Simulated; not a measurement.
## Collinear magnetic orders of Bi2Pt

Aim: find out whether Bi2Pt carries moments, and which collinear order costs least.

Method: PBEsol; plane-wave spin-polarised DFT, collinear, default PAW files, self-consistent single point.

This is a report of a sequence of runs, with most program output left out.

## 1. The starting structure

It takes space group P31m (No. 157, trigonal). Conventional cell: a = 6.620 Å, b = 6.620 Å, c = 6.347 Å, α = 90.00°, β = 90.00°, γ = 120.00°. Bi has 3 Pt at 2.74 Å nearest. Nearest to Bi lie 3 Pt at 2.81 Å. Bi has 3 Pt at 2.83 to 2.85 Å nearest. Nearest to Pt lie 6 Bi at 2.74 to 2.85 Å and 2 Pt at 3.05 Å. Farther neighbours are not listed.

As a file:

```cif
data_structure
_symmetry_space_group_name_H-M 'P 1'
_symmetry_Int_Tables_number 1
_cell_length_a 6.6200
_cell_length_b 6.6200
_cell_length_c 6.3472
_cell_angle_alpha 90.000
_cell_angle_beta 90.000
_cell_angle_gamma 120.000
_cell_volume 240.89
loop_
_atom_site_label
_atom_site_type_symbol
_atom_site_fract_x
_atom_site_fract_y
_atom_site_fract_z
_atom_site_occupancy
Bi1 Bi 0.00000 0.00000 0.33120 1
Bi2 Bi 0.66667 0.33333 0.21280 1
Bi3 Bi 0.33333 0.66667 0.21280 1
Bi4 Bi 0.61255 0.00000 0.73393 1
Bi5 Bi 0.00000 0.61255 0.73393 1
Bi6 Bi 0.38745 0.38745 0.73393 1
Pt7 Pt 0.26571 0.00000 0.99990 1
Pt8 Pt 0.00000 0.26571 0.99990 1
Pt9 Pt 0.73429 0.73429 0.99990 1
```

## 2. Start 1: ferro +++

A self-consistent run from these starting moments shows which magnetic state they lead to.

All moments start parallel, the simplest order.

input.yaml

```yaml
crystal:
  lattice:
    - [6.6199725988, 0.0, 0.0]
    - [-3.3099862994, 5.7330644429, 0.0]
    - [0.0, 0.0, 6.34723732]
  atoms:
    - { symbol: Bi, position: [0.0, 0.0, 0.33119534] }
    - { symbol: Bi, position: [0.66666667, 0.33333333, 0.21280371] }
    - { symbol: Bi, position: [0.33333333, 0.66666667, 0.21280371] }
    - { symbol: Bi, position: [0.61254754, 0.0, 0.73392804] }
    - { symbol: Bi, position: [0.0, 0.61254754, 0.73392804] }
    - { symbol: Bi, position: [0.38745246, 0.38745246, 0.73392804] }
    - { symbol: Pt, position: [0.26570798, 0.0, 0.99990404], spin: 0.6 }
    - { symbol: Pt, position: [0.0, 0.26570798, 0.99990404], spin: 0.6 }
    - { symbol: Pt, position: [0.73429202, 0.73429202, 0.99990404], spin: 0.6 }
magnetization:
  spin_polarized: true
kpoints:
  mp_grid: { grid: [8, 8, 8] }
hamiltonian:
  xc: pbesol
scf:
  occupations: { method: fermi_dirac, width: 0.15 }
  lower_state_search: "off"
checkpoint:
  write: ground.run
  compress: false
  write_wavefunctions: false
  write_every: 100000
output:
  write_density: true
  write_potential: true
  elf: true
  volumetric_format: npy
```

Run with:

```console
$ dft run input.yaml --threads 8 --pin off --max-ram 16384MiB --backend cpu --events-out ev --progress --plain --runs-dir out
```

Run time: 1.7 min. Hardware: 8 threads of Arm Neoverse N1, shared host; peak memory 2.3 GiB.

The site moment vanishes on all atoms.

The run ends non-magnetic by the rule used here (no moment over 0.15 μB; the largest is 0.000).

Valence density in the ac plane at fractional y = 0.000, with atoms of Bi and Pt within 0.2 Å of it. It is the smooth field of the valence electrons, not physical close to the nuclei.

Ten even steps from '_' (0 e/Å³) to '@' (11 e/Å³), each cell a mean:
```
______==%%%%==..____________________
______..----..______________________
____________________::::..__________
__________________::++**==..________
__________________::++**==..________
__________________..--==--__________
____________________....____________
____________________________________
____________________________________
--::____________________________..::
**==..__________________________::++
**==..__________________________::++
==::____________________________..--
..__________________________________
________....________________________
______::****--______________________
____..++@@@@++..____________________
```
Columns run along a (6.6 Å), rows up along c (6.3 Å). Atoms in or near the plane, at fractional coordinates: Bi at (0.00, 0.33), Bi at (0.61, 0.73), Pt at (0.27, 0.00).

ELF in the ac plane at fractional y = 0.000, with atoms of Bi and Pt within 0.2 Å of it. It is the smooth field of the valence electrons, not physical close to the nuclei.

Ten even steps from '0' (0.04) to '9' (0.68), each cell a mean:
```
235899854433343332
224687545444444322
123454345544554321
012333345411254310
000122345412255300
000001246632465200
321000136766664213
775200015777653357
777520001455433677
356630000111124664
126531000000024651
225542111000024541
245543322100013453
444544333100013444
444466543200012344
334699854210122333
235899964311223332
```
Columns run along a (6.6 Å), rows up along c (6.3 Å). Atoms in or near the plane, at fractional coordinates: Bi at (0.00, 0.33), Bi at (0.61, 0.73), Pt at (0.27, 0.00).

## 3. Start 2: ferri ++−

Opposed moments come next; the k mesh has the same density, so that energies compare.

input.yaml, as its differences from that of step 2:

```diff
@@ -14,3 +14,3 @@
     - { symbol: Pt, position: [0.0, 0.26570798, 0.99990404], spin: 0.6 }
-    - { symbol: Pt, position: [0.73429202, 0.73429202, 0.99990404], spin: 0.6 }
+    - { symbol: Pt, position: [0.73429202, 0.73429202, 0.99990404], spin: -0.6 }
 magnetization:
@@ -29,6 +29 @@
   write_every: 100000
-output:
-  write_density: true
-  write_potential: true
-  elf: true
-  volumetric_format: npy
```

Run time: 3.1 min. Hardware: 8 threads; peak memory 4.1 GiB; 25 min of CPU time.

The site moment vanishes on all atoms.

The run ends non-magnetic by the rule used here (no moment over 0.15 μB; the largest is 0.000).

## 4. Start 3: antiferro q=(0,0,1/2) +−+−−+

Wavevectors q are in fractions of the reciprocal vectors of the first cell as typed.

The cell is doubled to 18 atoms to hold this order.

input.yaml

```yaml
crystal:
  lattice:
    - [6.6199725988, 0.0, 0.0]
    - [-3.3099862994, 5.7330644429, 0.0]
    - [0.0, 0.0, 12.69447464]
  atoms:
    - { symbol: Bi, position: [0.0, 0.0, 0.16559767] }
    - { symbol: Bi, position: [0.0, 0.0, 0.66559767] }
    - { symbol: Bi, position: [0.66666667, 0.33333333, 0.106401855] }
    - { symbol: Bi, position: [0.66666667, 0.33333333, 0.606401855] }
    - { symbol: Bi, position: [0.33333333, 0.66666667, 0.106401855] }
    - { symbol: Bi, position: [0.33333333, 0.66666667, 0.606401855] }
    - { symbol: Bi, position: [0.61254754, 0.0, 0.36696402] }
    - { symbol: Bi, position: [0.61254754, 0.0, 0.86696402] }
    - { symbol: Bi, position: [0.0, 0.61254754, 0.36696402] }
    - { symbol: Bi, position: [0.0, 0.61254754, 0.86696402] }
    - { symbol: Bi, position: [0.38745246, 0.38745246, 0.36696402] }
    - { symbol: Bi, position: [0.38745246, 0.38745246, 0.86696402] }
    - { symbol: Pt, position: [0.26570798, 0.0, 0.49995202], spin: 0.6 }
    - { symbol: Pt, position: [0.26570798, 0.0, 0.99995202], spin: -0.6 }
    - { symbol: Pt, position: [0.0, 0.26570798, 0.49995202], spin: 0.6 }
    - { symbol: Pt, position: [0.0, 0.26570798, 0.99995202], spin: -0.6 }
    - { symbol: Pt, position: [0.73429202, 0.73429202, 0.49995202], spin: -0.6 }
    - { symbol: Pt, position: [0.73429202, 0.73429202, 0.99995202], spin: 0.6 }
magnetization:
  spin_polarized: true
kpoints:
  mp_grid: { grid: [8, 8, 4] }
hamiltonian:
  xc: pbesol
scf:
  occupations: { method: fermi_dirac, width: 0.15 }
  lower_state_search: "off"
checkpoint:
  write: ground.run
  compress: false
  write_wavefunctions: false
  write_every: 100000
```

Wall time 4.5 min (8 threads); peak memory 8.3 GiB; 36 min of CPU time.

The site moment vanishes on all atoms.

The run ends non-magnetic by the rule used here (no moment over 0.15 μB; the largest is 0.000).

## 5. Run 4 (antiferro q=(0,1/2,1/2) +−+−−+)

This order needs a doubled cell of 18 atoms.

This run holds the same structure in another cell (b 6.620 → 13.240 Å, c 12.694 → 9.171 Å, α 90.0 → 43.8°, β 90.0 → 111.2°).

input.yaml

```yaml
crystal:
  lattice:
    - [6.6199725988, 0.0, 0.0]
    - [-6.6199725988, 11.4661288858, 0.0]
    - [-3.3099862994, 5.7330644429, 6.34723732]
  atoms:
    - { symbol: Bi, position: [0.0, 0.83440233, 0.33119534] }
    - { symbol: Bi, position: [0.0, 0.33440233, 0.33119534] }
    - { symbol: Bi, position: [0.66666667, 0.06026481, 0.21280371] }
    - { symbol: Bi, position: [0.66666667, 0.56026481, 0.21280371] }
    - { symbol: Bi, position: [0.33333333, 0.22693148, 0.21280371] }
    - { symbol: Bi, position: [0.33333333, 0.72693148, 0.21280371] }
    - { symbol: Bi, position: [0.61254754, 0.63303598, 0.73392804] }
    - { symbol: Bi, position: [0.61254754, 0.13303598, 0.73392804] }
    - { symbol: Bi, position: [0.0, 0.93930975, 0.73392804] }
    - { symbol: Bi, position: [0.0, 0.43930975, 0.73392804] }
    - { symbol: Bi, position: [0.38745246, 0.82676221, 0.73392804] }
    - { symbol: Bi, position: [0.38745246, 0.32676221, 0.73392804] }
    - { symbol: Pt, position: [0.26570798, 0.50004798, 0.99990404], spin: 0.6 }
    - { symbol: Pt, position: [0.26570798, 4.798e-05, 0.99990404], spin: -0.6 }
    - { symbol: Pt, position: [0.0, 0.63290197, 0.99990404], spin: 0.6 }
    - { symbol: Pt, position: [0.0, 0.13290197, 0.99990404], spin: -0.6 }
    - { symbol: Pt, position: [0.73429202, 0.86719399, 0.99990404], spin: -0.6 }
    - { symbol: Pt, position: [0.73429202, 0.36719399, 0.99990404], spin: 0.6 }
magnetization:
  spin_polarized: true
kpoints:
  mp_grid: { grid: [8, 4, 8] }
hamiltonian:
  xc: pbesol
scf:
  occupations: { method: fermi_dirac, width: 0.15 }
  lower_state_search: "off"
checkpoint:
  write: ground.run
  compress: false
  write_wavefunctions: false
  write_every: 100000
```

Run time: 4.3 min. Hardware: 8 threads; peak memory 8.3 GiB.

The run ends non-magnetic by the rule used here (no moment over 0.15 μB; the largest is 0.000).

## 6. Results

- lowest state found: non-magnetic
- starts that kept a moment: 0 of 4

**Reading.** None of the 4 starts keeps a moment, so these runs find no magnetism at this level; orders in larger cells may still exist. The runs' energies spread over under 0.001 meV an atom.

To bear in mind: Only free energies at a smearing of 0.15 eV are compared; with states at the Fermi level the differences shift at zero width. Only 1 distinct collinear end states were compared; further patterns, canted and longer-period orders are not in the ranking. The cell is a computed entry of a database, at its computed volume; whether it is the phase that this substance takes at low temperature was not checked, so the results belong to this structure alone. The program's own search for lower states was off in the run that this rests on.

[Logs and program files are shortened in this print: banners, set-up blocks, solver, clock and traceback lines can be left out without a mark of their own.]

[Logs are printed without paths, hosts, clocks, repeated set-up lines and the standing remarks that a program may print on its own settings, such as how far it seeks lower states.]

[Hosts, paths, dates, database ids (printed as entryN), source tags and the programs' standing remarks are cut or masked in the printed files.]

[Where a cell is said to come from a database of computed structures, the database is the Materials Project.]
